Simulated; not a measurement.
**BP (F-43m): K_B, q = 0**

Aim: the structure, spin and electronic states of K_B in BP (F-43m) with charge 0. The model is a cell of 54 host atoms with 1 B taken out and 1 K put in.

Method: plane-wave PAW DFT, r2SCAN; relaxation and single points of a defect supercell.

### Step 1. The starting structure

The cell holds 54 atoms: 26 B, 27 P and 1 K. Its edges and angles: a = 9.623 Å, b = 9.623 Å, c = 9.623 Å, α = 60.0°, β = 60.0°, γ = 60.0°. It derives from BP (space group F-43m). Nearest the centre at fractional (0.667, 0.333, 0.667): K47 at 0.00 Å, P22 at 1.96 Å, P40 at 1.96 Å, P24 at 1.96 Å, P28 at 1.96 Å, B41 at 3.21 Å, B35 at 3.21 Å, B29 at 3.21 Å.

As a file:

```xyz
54
Lattice="0.0000 6.8046 6.8046 6.8046 0.0000 6.8046 6.8046 6.8046 0.0000" Properties=species:S:1:pos:R:3 pbc="T T T"
B     0.0000    0.0000    0.0000
P     3.4023    3.4023    3.4023
B     2.2682    2.2682    0.0000
P     5.6705    5.6705    3.4023
B     4.5364    4.5364    0.0000
P     7.9386    7.9386    3.4023
B     2.2682    0.0000    2.2682
P     5.6705    3.4023    5.6705
B     4.5364    2.2682    2.2682
P     7.9386    5.6705    5.6705
B     6.8046    4.5364    2.2682
P    10.2068    7.9386    5.6705
B     4.5364    0.0000    4.5364
P     7.9386    3.4023    7.9386
B     6.8046    2.2682    4.5364
P    10.2068    5.6705    7.9386
B     9.0727    4.5364    4.5364
P    12.4750    7.9386    7.9386
B     0.0000    2.2682    2.2682
P     3.4023    5.6705    5.6705
B     2.2682    4.5364    2.2682
P     5.6705    7.9386    5.6705
B     4.5364    6.8046    2.2682
P     7.9386   10.2068    5.6705
B     2.2682    2.2682    4.5364
P     5.6705    5.6705    7.9386
B     4.5364    4.5364    4.5364
P     7.9386    7.9386    7.9386
B     6.8046    6.8046    4.5364
P    10.2068   10.2068    7.9386
B     4.5364    2.2682    6.8046
P     7.9386    5.6705   10.2068
B     6.8046    4.5364    6.8046
P    10.2068    7.9386   10.2068
B     9.0727    6.8046    6.8046
P    12.4750   10.2068   10.2068
B     0.0000    4.5364    4.5364
P     3.4023    7.9386    7.9386
B     2.2682    6.8046    4.5364
P     5.6705   10.2068    7.9386
B     4.5364    9.0727    4.5364
P     7.9386   12.4750    7.9386
B     2.2682    4.5364    6.8046
P     5.6705    7.9386   10.2068
B     4.5364    6.8046    6.8046
P     7.9386   10.2068   10.2068
K     6.8046    9.0727    6.8046
P    10.2068   12.4750   10.2068
B     4.5364    4.5364    9.0727
P     7.9386    7.9386   12.4750
B     6.8046    6.8046    9.0727
P    10.2068   10.2068   12.4750
B     9.0727    9.0727    9.0727
P    12.4750   12.4750   12.4750
```

Known beforehand: the electronic dielectric constant, 9.31, and the static one, 9.42, computed on the host (DFPT, PBEsol, on the r2SCAN cell), and a cell off the functional's own equilibrium shifts the ionic part.

The cell's shortest repeat is 9.6 Å.

The run is spin-polarised, with the moment locked to 2 μB.

### Step 2. Relaxation, r2SCAN

Each atom starts 0.05 Å or so off its site in a random direction: a symmetric start keeps its symmetry, and would miss off-centre moves and Jahn–Teller distortions. Forces are taken on a 2×2×2 shifted mesh. The moment is locked at 2 μB to get this spin state; other moments, where tried, are runs of their own.

Input file q0_M2.relax/input.yaml:

```yaml
crystal:
  lattice:
    - [0.0, 2.26818541, 2.26818541]
    - [2.26818541, 0.0, 2.26818541]
    - [2.26818541, 2.26818541, 0.0]
  atoms:
    - { symbol: B, position: [0.0, 0.0, 0.0] }
    - { symbol: P, position: [0.75, 0.75, 0.75] }
  supercell: [3, 3, 3]
  defects: [{ substitution: { at: 46, symbol: K } }]
basis:
  ecutwfc: 500
  xc_grid: 2
hamiltonian:
  xc: r2scan
  pseudopotentials: { kind: paw, paw: { folder: soft_1 } }
kpoints:
  mp_grid: { grid: [2, 2, 2], shift: [0.5, 0.5, 0.5] }
magnetization:
  spin_polarized: true
  initial_magnetization: 2
  spin_locking: { lock_magnetization: hard }
scf:
  occupations: { method: fixed }
  max_iter: 80
output:
  forces: true
  charged_corrections: { epsilon: 9.31, static_epsilon: 9.42 }
relax:
  f_tol: 0.02
  max_steps: 80
  random_displacement: { amplitude: 0.05, seed: 7986 }
checkpoint:
  write: "../q0_M2.relax.run"
  compress: false
  write_wavefunctions: true
  write_every: 100000
```

Launch:

```console
> dft run input.yaml --threads 4 --pin off --max-ram 7536MiB --backend cpu --events-out ev --progress --plain --runs-dir out
```

Numbers of over 12 decimals in the logs are rounded to 6 here.

Output:

```text
[... repeated set-up lines and file paths are left out, and long positions are rounded to six places ...]
Warning: This run holds its total moment fixed (magnetization.spin_locking.lock_magnetization: hard) and mixes its density by anderson or broyden (scf.mixing.algorithm, typed or taken by auto). [...]
Engine: dft, aarch64-unknown-linux-gnu
Pseudopotentials: kind: paw
Pseudopotential: B, paw, valence charge 3, recommended cutoff 500 eV (meta_gga), soft_1/B.paw
Pseudopotential: P, paw, valence charge 5, recommended cutoff 500 eV (meta_gga), soft_1/P.paw
Pseudopotential: K, paw, valence charge 9, recommended cutoff 500 eV (meta_gga), soft_1/K.paw
Functional definition: r2SCAN
  parameter k0 = 0.174
  parameter k1 = 0.065
  parameter a1 = 4.9479
  exchange = r2scan_x(k0 = k0, k1 = k1, a1 = a1)
  correlation = r2scan_c
Crystal: 54 atoms, lattice volume = 630.129 Å³
Basis set: ecut = 500 eV, 16049 PW (Γ), exchange–correlation on 144×144×144 points (8 copies of the dense FFT grid, shifted against one another)
Bands: 166, of which v1, the nominal top of the filled ones, is band 111 counted from 1 (110 counted from 0)
Symmetry: 1 space group operations
k-points: 4 of 8 (time reversal used)
Non-local potential: B, projectors of the file, l = 0: 2, l = 1: 2, l = 2: 1
Non-local potential: P, projectors of the file, l = 0: 2, l = 1: 2, l = 2: 1
Non-local potential: K, projectors of the file, l = 0: 3, l = 1: 2, l = 2: 2
PAW form: soft (Blöchl's): semilocal exchange-correlation on the pseudo side does not see the compensation charge
PAW frozen core: B, regenerated for the run's functional (the file was generated under x = pbe(κ = 0.804, μ = 0.219515), c = pbe(β = 0.066725))
PAW frozen core: P, regenerated for the run's functional (the file was generated under x = pbe(κ = 0.804, μ = 0.219515), c = pbe(β = 0.066725))
PAW frozen core: K, regenerated for the run's functional (the file was generated under x = pbe(κ = 0.804, μ = 0.219515), c = pbe(β = 0.066725))
PAW one-centre angular grid: B, 302 points (default); XC on 223 of its mesh's 2233 points in the sphere
PAW one-centre angular grid: P, 302 points (default); XC on 160 Gauss nodes
PAW one-centre angular grid: K, 302 points (default); XC on 160 Gauss nodes
Initial density: superposition of atomic densities (chi_scale 0.1, normalization cell, long waves kept (reshape's long-wave potential 0.09 eV rms))
Starting moments: Σ|m| = 2 μB on 54 of 54 sites
Initial wavefunctions: pseudopotential atomic-orbital guess
Functional: x = r2scan, c = r2scan; τ floored in thin density (d = 2e-4 eV/Å³)
SCF iter   1: F=—  HF=-26125.840504 eV  |F-HF|=—  |Δ(HF+E_count)|=         —  Δρ=4.38e-2 (↑4.38e-2 ↓4.18e-2)  dr2=7.39e1  dr2_τ=1.47e0  dr2_m=2.58e-2  M=2.000 μB ∫|m|=2.000 μB  β_m=1.20  ethr=3.10e-3  ⟨swp⟩=6.0  Hψ=5090  notcnv=0  defer=416
preconditioner: auto → Resta (q_TF=auto, 2.293 Å⁻¹)  ε∞=4.5  [insulator: Δε(μ)=0.078 eV  Ē_g=11.758 eV  n_scr=136 (ndim 8)  ℏωp=21.9 eV  f_vac=0.000  ε∞_Penn≈4.5]
spin=Collinear: Resta preconditioning applied to the charge; magnetization (m = ρ↑ − ρ↓) channel mixes plain (no charge-response kernel on spin).
SCF iter   2: F=—  HF=-26116.480012 eV  |F-HF|=—  |Δ(HF+E_count)|=    9.36e0  Δρ=2.92e-2 (↑2.92e-2 ↓2.92e-2)  dr2=2.35e1  dr2_τ=9.80e-2  dr2_m=7.85e-2  M=2.000 μB ∫|m|=2.133 μB  β_m=1.20  ethr=3.10e-3  ⟨swp⟩=4.2  Hψ=2289  notcnv=0  defer=424  κ⁻¹=1.0e0(r=1)
SCF iter   3: F=—  HF=-26113.860259 eV  |F-HF|=—  |Δ(HF+E_count)|=    2.62e0  Δρ=1.57e-2 (↑1.57e-2 ↓1.57e-2)  dr2=5.85e0  dr2_τ=2.19e-2  dr2_m=2.15e-2  M=2.000 μB ∫|m|=2.197 μB  β_m=1.20  ethr=3.10e-3  ⟨swp⟩=3.5  Hψ=2341  notcnv=0  defer=422  κ⁻¹=8.4e-2(r=2)
SCF iter   4: F=—  HF=-26113.333489 eV  |F-HF|=—  |Δ(HF+E_count)|=   5.27e-1  Δρ=6.00e-3 (↑5.93e-3 ↓6.00e-3)  dr2=8.62e-1  dr2_τ=3.52e-3  dr2_m=7.40e-3  M=2.000 μB ∫|m|=2.165 μB  β_m=1.20  ethr=2.64e-3  ⟨swp⟩=3.1  Hψ=1949  notcnv=0  defer=423  κ⁻¹=1.6e-2(r=3)
SCF iter   5: F=—  HF=-26113.334064 eV  |F-HF|=—  |Δ(HF+E_count)|=   5.75e-4  Δρ=2.80e-3 (↑2.73e-3 ↓2.80e-3)  dr2=2.10e-1  dr2_τ=6.43e-4  dr2_m=9.23e-4  M=2.000 μB ∫|m|=2.135 μB  β_m=1.20  ethr=3.88e-4  ⟨swp⟩=2.9  Hψ=1472  notcnv=0  defer=424  κ⁻¹=3.1e-3(r=4)
SCF iter   6: F=—  HF=-26113.336111 eV  |F-HF|=—  |Δ(HF+E_count)|=   2.05e-3  Δρ=1.02e-3 (↑1.02e-3 ↓9.99e-4)  dr2=2.63e-2  dr2_τ=2.03e-4  dr2_m=2.57e-4  M=2.000 μB ∫|m|=2.122 μB  β_m=1.20  ethr=9.46e-5  ⟨swp⟩=3.4  Hψ=2021  notcnv=0  defer=424  κ⁻¹=6.5e-4(r=5)
SCF iter   7: F=—  HF=-26113.339626 eV  |F-HF|=—  |Δ(HF+E_count)|=   3.52e-3  Δρ=5.59e-4 (↑5.59e-4 ↓5.27e-4)  dr2=4.54e-3  dr2_τ=9.10e-5  dr2_m=6.45e-5  M=2.000 μB ∫|m|=2.125 μB  β_m=1.20  ethr=1.18e-5  ⟨swp⟩=3.0  Hψ=1849  notcnv=0  defer=424  κ⁻¹=1.0e-4(r=6)
SCF iter   8: F=—  HF=-26113.341133 eV  |F-HF|=—  |Δ(HF+E_count)|=   1.51e-3  Δρ=3.00e-4 (↑2.83e-4 ↓3.00e-4)  dr2=1.20e-3  dr2_τ=2.73e-5  dr2_m=3.24e-5  M=2.000 μB ∫|m|=2.123 μB  β_m=1.20  ethr=2.05e-6  ⟨swp⟩=2.4  Hψ=2192  notcnv=0  defer=424  κ⁻¹=1.2e-5(r=7)
SCF iter   9: F=—  HF=-26113.341604 eV  |F-HF|=—  |Δ(HF+E_count)|=   4.71e-4  Δρ=2.03e-4 (↑1.84e-4 ↓2.03e-4)  dr2=6.09e-4  dr2_τ=1.03e-5  dr2_m=9.13e-6  M=2.000 μB ∫|m|=2.122 μB  β_m=1.20  ethr=5.41e-7  ⟨swp⟩=3.0  Hψ=1843  notcnv=0  defer=424  κ⁻¹=3.0e-6(r=8)
SCF iter  10: F=—  HF=-26113.341834 eV  |F-HF|=—  |Δ(HF+E_count)|=   2.29e-4  Δρ=8.46e-5 (↑8.46e-5 ↓7.60e-5)  dr2=9.05e-5  dr2_τ=1.75e-6  dr2_m=4.12e-6  M=2.000 μB ∫|m|=2.123 μB  β_m=1.20  ethr=2.74e-7  ⟨swp⟩=3.0  Hψ=1870  notcnv=0  defer=424  κ⁻¹=2.6e-6(r=8)
SCF iter  11: F=—  HF=-26113.341881 eV  |F-HF|=—  |Δ(HF+E_count)|=   4.70e-5  Δρ=3.46e-5 (↑3.46e-5 ↓3.25e-5)  dr2=2.00e-5  dr2_τ=3.40e-7  dr2_m=2.11e-6  M=2.000 μB ∫|m|=2.122 μB  β_m=1.20  ethr=4.07e-8  ⟨swp⟩=2.8  Hψ=1837  notcnv=0  defer=424  κ⁻¹=3.6e-6(r=8)
SCF iter  12: F=—  HF=-26113.341891 eV  |F-HF|=—  |Δ(HF+E_count)|=   1.06e-5  Δρ=2.04e-5 (↑1.73e-5 ↓2.04e-5)  dr2=8.02e-6  dr2_τ=9.43e-8  dr2_m=7.21e-7  M=2.000 μB ∫|m|=2.122 μB  β_m=1.20  ethr=4.50e-9  ⟨swp⟩=5.5  Hψ=4057  notcnv=0  κ⁻¹=6.7e-6(r=8)
SCF iter  13: F=—  HF=-26113.341894 eV  |F-HF|=—  |Δ(HF+E_count)|=   3.15e-6  Δρ=8.47e-6 (↑7.22e-6 ↓8.47e-6)  dr2=1.60e-6  dr2_τ=2.08e-8  dr2_m=8.66e-8  M=2.000 μB ∫|m|=2.122 μB  β_m=1.20  ethr=3.61e-9  ⟨swp⟩=5.2  Hψ=4048  notcnv=0  κ⁻¹=6.2e-6(r=8)
SCF iter  14: F=-26113.341894 eV  HF=-26113.341895 eV  |F-HF|=6.19e-8  |Δ(HF+E_count)|=   1.65e-7  Δρ=2.70e-6 (↑2.70e-6 ↓2.69e-6)  dr2=1.19e-7  dr2_τ=6.34e-9  dr2_m=1.05e-8  M=2.000 μB ∫|m|=2.122 μB  ethr=7.19e-10  ⟨swp⟩=4.5  Hψ=3189  notcnv=0
SCF 1 converged in 14 iterations: F = -26113.341894 eV  dr2 = 1.19e-7
[...]
relax step   8: F+E_penalty+E_count = -26127.28675588 eV  Δ(F+E_penalty+E_count) = -3.133e-3 eV  max|allowed force component| = 1.768e-1 eV/Å  Δτ_max = 0.1961 Å  (9 SCF iters, dr2 threshold 4.58e-6 eV, accepted)
relax step   9: F+E_penalty+E_count = -26127.26698187 eV  Δ(F+E_penalty+E_count) = +1.977e-2 eV  max|allowed force component| = 3.207e-1 eV/Å  Δτ_max = 0.2000 Å  (9 SCF iters, dr2 threshold 5.82e-6 eV, rejected (line search))
relax step  10: F+E_penalty+E_count = -26127.30342605 eV  Δ(F+E_penalty+E_count) = -1.667e-2 eV  max|allowed force component| = 8.567e-2 eV/Å  Δτ_max = 0.1000 Å  (12 SCF iters, accepted)
relax step  11: F+E_penalty+E_count = -26127.30201234 eV  Δ(F+E_penalty+E_count) = +1.414e-3 eV  max|allowed force component| = 7.709e-2 eV/Å  Δτ_max = 0.1000 Å  (9 SCF iters, dr2 threshold 1.72e-6 eV, rejected (line search))
relax step  12: F+E_penalty+E_count = -26127.30463780 eV  Δ(F+E_penalty+E_count) = -1.212e-3 eV  max|allowed force component| = 4.520e-2 eV/Å  Δτ_max = 0.0271 Å  (11 SCF iters, accepted)
relax step  13: F+E_penalty+E_count = -26127.30483933 eV  Δ(F+E_penalty+E_count) = -2.015e-4 eV  max|allowed force component| = 5.322e-2 eV/Å  Δτ_max = 0.0261 Å  (9 SCF iters, dr2 threshold 4.80e-7 eV, accepted)
relax step  14: F+E_penalty+E_count = -26127.30543623 eV  Δ(F+E_penalty+E_count) = -5.969e-4 eV  max|allowed force component| = 1.001e-2 eV/Å  Δτ_max = 0.0148 Å  (7 SCF iters, dr2 threshold 7.88e-7 eV, accepted)
iter 1 solved again at ethr=9.06e-11 eV; its pass at ethr=3.10e-3 eV (dr2=2.01e-7 eV) is discarded
SCF iter   1: F=—  HF=-26127.305436 eV  |F-HF|=—  |Δ(HF+E_count)|=         —  Δρ=3.24e-6 (↑3.04e-6 ↓3.24e-6)  dr2=2.01e-7  dr2_τ=2.15e-9  dr2_m=1.57e-9  M=2.000 μB ∫|m|=2.129 μB  β_m=1.20  ethr=9.06e-11  ⟨swp⟩=1.0  Hψ=3128  notcnv=0  defer=424
SCF iter   2: F=—  HF=-26127.305436 eV  |F-HF|=—  |Δ(HF+E_count)|=   3.79e-8  Δρ=2.32e-6 (↑2.27e-6 ↓2.32e-6)  dr2=1.04e-7  dr2_τ=9.80e-10  dr2_m=1.92e-10  M=2.000 μB ∫|m|=2.129 μB  β_m=1.20  ethr=9.06e-11  ⟨swp⟩=2.0  Hψ=1170  notcnv=0  defer=424  κ⁻¹=1.0e0(r=1)
SCF iter   3: F=-26127.305436 eV  HF=-26127.305436 eV  |F-HF|=8.25e-9  |Δ(HF+E_count)|=   4.76e-8  Δρ=8.99e-7 (↑8.99e-7 ↓8.37e-7)  dr2=1.65e-8  dr2_τ=1.52e-10  dr2_m=1.50e-10  M=2.000 μB ∫|m|=2.129 μB  ethr=4.50e-11  ⟨swp⟩=4.2  Hψ=3187  notcnv=0
SCF 15 converged in 3 iterations: F = -26127.305436 eV  dr2 = 1.65e-8
relax step  15: F+E_penalty+E_count = -26127.30543628 eV  Δ(F+E_penalty+E_count) = -5.042e-8 eV  max|allowed force component| = 1.001e-2 eV/Å  Δτ_max = 0.0000 Å  (3 SCF iters, accepted)
NSCF: frozen V_eff on 4 k-points
the band table was solved once a step of the walk had ended and its energy, with any forces and stress, was formed, with the checks that follow a solve (7915 applications of the Hamiltonian). They found nothing against the state; [...]
iter 1 solved again at ethr=7.44e-12 eV; its pass at ethr=3.10e-3 eV (dr2=1.65e-8 eV) is discarded
SCF iter   1: F=—  HF=-26127.305436 eV  |F-HF|=—  |Δ(HF+E_count)|=         —  Δρ=8.99e-7 (↑8.99e-7 ↓8.36e-7)  dr2=1.65e-8  dr2_τ=1.52e-10  dr2_m=1.49e-10  M=2.000 μB ∫|m|=2.129 μB  β_m=1.20  ethr=7.44e-12  ⟨swp⟩=1.0  Hψ=3688  notcnv=0
SCF iter   2: F=-26127.305436 eV  HF=-26127.305436 eV  |F-HF|=5.64e-9  |Δ(HF+E_count)|=   4.26e-9  Δρ=6.73e-7 (↑6.73e-7 ↓6.58e-7)  dr2=9.72e-9  dr2_τ=5.91e-11  dr2_m=9.85e-12  M=2.000 μB ∫|m|=2.129 μB  ethr=7.44e-12  ⟨swp⟩=3.0  Hψ=2280  notcnv=0
SCF 16 converged in 2 iterations: F = -26127.305436 eV  dr2 = 9.72e-9
NSCF: frozen V_eff on 4 k-points
the band table was solved once a step of the walk had ended and its energy, with any forces and stress, was formed, with the checks that follow a solve (4888 applications of the Hamiltonian). They found nothing against the state; [...]
SCF converged after 2 iterations
Stability not checked: this state was not tested for a lower state beside it, because the mixer in use, unlike msr1, does not test its closes by its own steps (another_mixer; see scf.mixing.algorithm and scf.lower_state_search)
Magnetization: 2.0000 μB (112.0000 up, 110.0000 down)
Absolute magnetization: 2.1329 μB (∫|ρ↑−ρ↓|, with the PAW one-centre terms)
Spin contamination: 0.0141 ħ² per cell (⟨S²⟩ above its minimum at these occupations)
Per-site moments (μB) at R_I (Å): [(0.00065804, 0.808527), (0.013288, 0.796283), (0.000693967, 0.807718), [... 51 left out ...]
Free energy (F): -26127.305436 eV
Harris-Foulkes:  -26127.305436 eV  (|F-HF|=5.64e-9)
Internal energy: -26127.305436 eV  (E = F + TS)
E sigma→0 (E₀):  -26127.305436 eV
Fermi energy:    10.141006 (↑ 10.141006, ↓ 9.917198) eV
--- Per-component energies (eV) ---
  E_band       = 490.704515
  E_kinetic    = 3498.528873
  E_local      = -2080.613861  (includes V_loc(G=0)·N_el)
  E_nonlocal   = 1059.555209
  E_hartree    = 637.334659
  E_xc         = -2853.453498
  E_vxc        = -3103.266799  (∫ρ·V_xc dr)
  E_paw        = -18142.400499  (= ΣΔE_a)
  E_vpaw       = -301.315029  (= ΣTr[D̂ρ^β])
  E_aug_tail   = 0.000005  (compensation charges beyond the density's cutoff)
  E_vtau       = 143.146589  (kinetic-family band-sum trace: ∫τ·v_τ [+ j·A + Jᵃ·Aᵃ] dr)
  E_ewald      = -8243.127900
  E_core_change = -3.128424  (= ΣΔE_core)
  E_smearing   = -0.000000  (= −TS)
  E_closure    = -0.000000  (closes the sum)
  Σ components = -26127.305436   (vs F -26127.305436, Δ=0.00e0)
--- Forces (eV/Å), atoms counted from 1 ---
  atom   1  B      0.00066197    -0.00098709    -0.00122916
  atom   2  P     -0.00174057    -0.00244846    -0.00242581
  [... 19 atoms left out ...]
  atom  22  P      0.00184827     0.00198123     0.00405083
  [... 1 atom left out ...]
  atom  24  P      0.00225334     0.00139635    -0.00045182
  atom  25  B     -0.00048410    -0.00008837     0.00077151
  [... 2 atoms left out ...]
  atom  28  P      0.00143993     0.00329894     0.00356132
  atom  29  B      0.00933985     0.00311429     0.00203618
  [... 5 atoms left out ...]
  atom  35  B     -0.00062662     0.00149131    -0.00077222
  [... 4 atoms left out ...]
  atom  40  P      0.00409088    -0.00243527     0.00388730
  atom  41  B      0.00194709     0.00657618     0.00044746
  [... 3 atoms left out ...]
  atom  45  B      0.00215551     0.00073436     0.00989104
  [... 1 atom left out ...]
  atom  47  K     -0.00776154    -0.00108617    -0.00124837
  [... 7 atoms left out ...]
  max |Σ_I F_I| component: 6.35e-3 eV/Å
--- Band table (eV; the first three rows and the last of 8) ---
  k-point 0 ↑: bands = ["-21.4473", "-6.9282", "-6.0809", "-5.7750", [... 158 left out ...] "16.2445", "16.3091", "16.4369", "16.6069"]
  k-point 1 ↑: bands = ["-21.4473", "-6.6714", "-6.2270", "-5.9700", [... 158 left out ...] "15.8245", "15.9231", "15.9279", "16.0123"]
  [... further k-points left out ...]
--- Relaxed structure (15 steps of the walk, 13 accepted, 0 SCFs on fresh bases) ---
  F+E_penalty+E_count = -26127.30543628 eV   max|allowed force component| = 1.001e-2 eV/Å
  atoms:
    - { symbol: B, position: [0.000342, -0.000826, 0.002612] }
    - { symbol: P, position: [0.253148, 0.250268, 0.247075] }
    [... 19 atoms left out ...]
    - { symbol: P, position: [0.547202, 0.212032, 0.556152] }
    [... 1 atom left out ...]
    - { symbol: P, position: [0.580660, 0.245946, 0.928490] }
    - { symbol: B, position: [0.335891, 0.331968, 0.001394] }
    [... 2 atoms left out ...]
    - { symbol: P, position: [0.554855, 0.666174, 0.563121] }
    - { symbol: B, position: [0.327225, 0.334808, 0.673150] }
    [... 5 atoms left out ...]
    - { symbol: B, position: [0.327711, 0.666533, 0.672863] }
    [... 4 atoms left out ...]
    - { symbol: P, position: [0.996684, 0.221207, 0.564668] }
    - { symbol: B, position: [0.669739, -0.007632, 0.673303] }
    [... 3 atoms left out ...]
    - { symbol: B, position: [0.665814, 0.331258, 0.327232] }
    [... 1 atom left out ...]
    - { symbol: K, position: [0.685204, 0.355418, 0.584943] }
    [... 7 atoms left out ...]
```

Elapsed: 15 min, on 4 threads of Arm Neoverse V1, shared host; peak memory 3.6 GiB.

Step by step:

| step | energy less that of the first step (eV) | largest force component (eV/Å) |
| --- | --- | --- |
| 1 | 0.0000 | 7.9467 |
| 2 | -7.7734 | 5.0422 |
| 3 | -11.6798 | 2.5224 |
| 4 | -13.4801 | 0.9125 |
| 5 | -13.7951 | 0.4069 |
| 6 | -13.8426 | 0.3631 |
| 7 | -13.9417 | 0.1567 |
| 8 | -13.9449 | 0.1768 |
| 9 | -13.9251 | 0.3207 |
| 10 | -13.9615 | 0.0857 |
| 11 | -13.9601 | 0.0771 |
| 12 | -13.9627 | 0.0452 |
| 13 | -13.9629 | 0.0532 |
| 14 | -13.9635 | 0.0100 |
| 15 | -13.9635 | 0.0100 |

Relaxation steps 9, 11 were tried and not accepted.

The atoms that moved most (Å, from the sites as typed, ahead of the random displacement, the mean shift of all atoms taken out):

| atom | dx | dy | dz | length |
| --- | --- | --- | --- | --- |
| P22 | -0.440 | -0.435 | -0.509 | 0.801 |
| P28 | 0.430 | -0.335 | 0.365 | 0.656 |
| K47 | -0.402 | -0.434 | 0.272 | 0.651 |
| P40 | -0.320 | 0.414 | 0.344 | 0.626 |
| P24 | 0.056 | 0.058 | -0.050 | 0.095 |
| B53 | 0.043 | 0.066 | 0.014 | 0.080 |
| B11 | 0.062 | 0.046 | 0.014 | 0.078 |
| B45 | -0.052 | -0.051 | -0.025 | 0.077 |

The largest force component ends at 0.0100 eV/Å, within the tolerance of 0.02 eV/Å. The energy fell by 13.96 eV, counted from the randomly displaced start.

Neighbours of K47 at the end:

| atom | distance (Å) |
| --- | --- |
| P22 | 2.515 |
| P28 | 2.539 |
| P40 | 2.547 |
| P24 | 2.702 |
| B45 | 2.706 |
| B51 | 2.787 |
| B9 | 2.808 |
| P26 | 3.155 |
| P38 | 3.177 |
| B29 | 3.197 |

[end of part 1 of 2]

[Logs are printed without paths, hosts, clocks, repeated set-up lines and the standing remarks that a program may print on its own settings, such as how far it seeks lower states.]

[Hosts, paths, dates, database ids (printed as entryN), source tags and the programs' standing remarks are cut or masked in the printed files.]

[A defect's name tells the site on which it was built; relaxed atoms can leave that site.]

[For some hosts the program warned that the k-mesh of the response run may be too coarse for force constants and the static dielectric constant; such warnings are not shown here.]
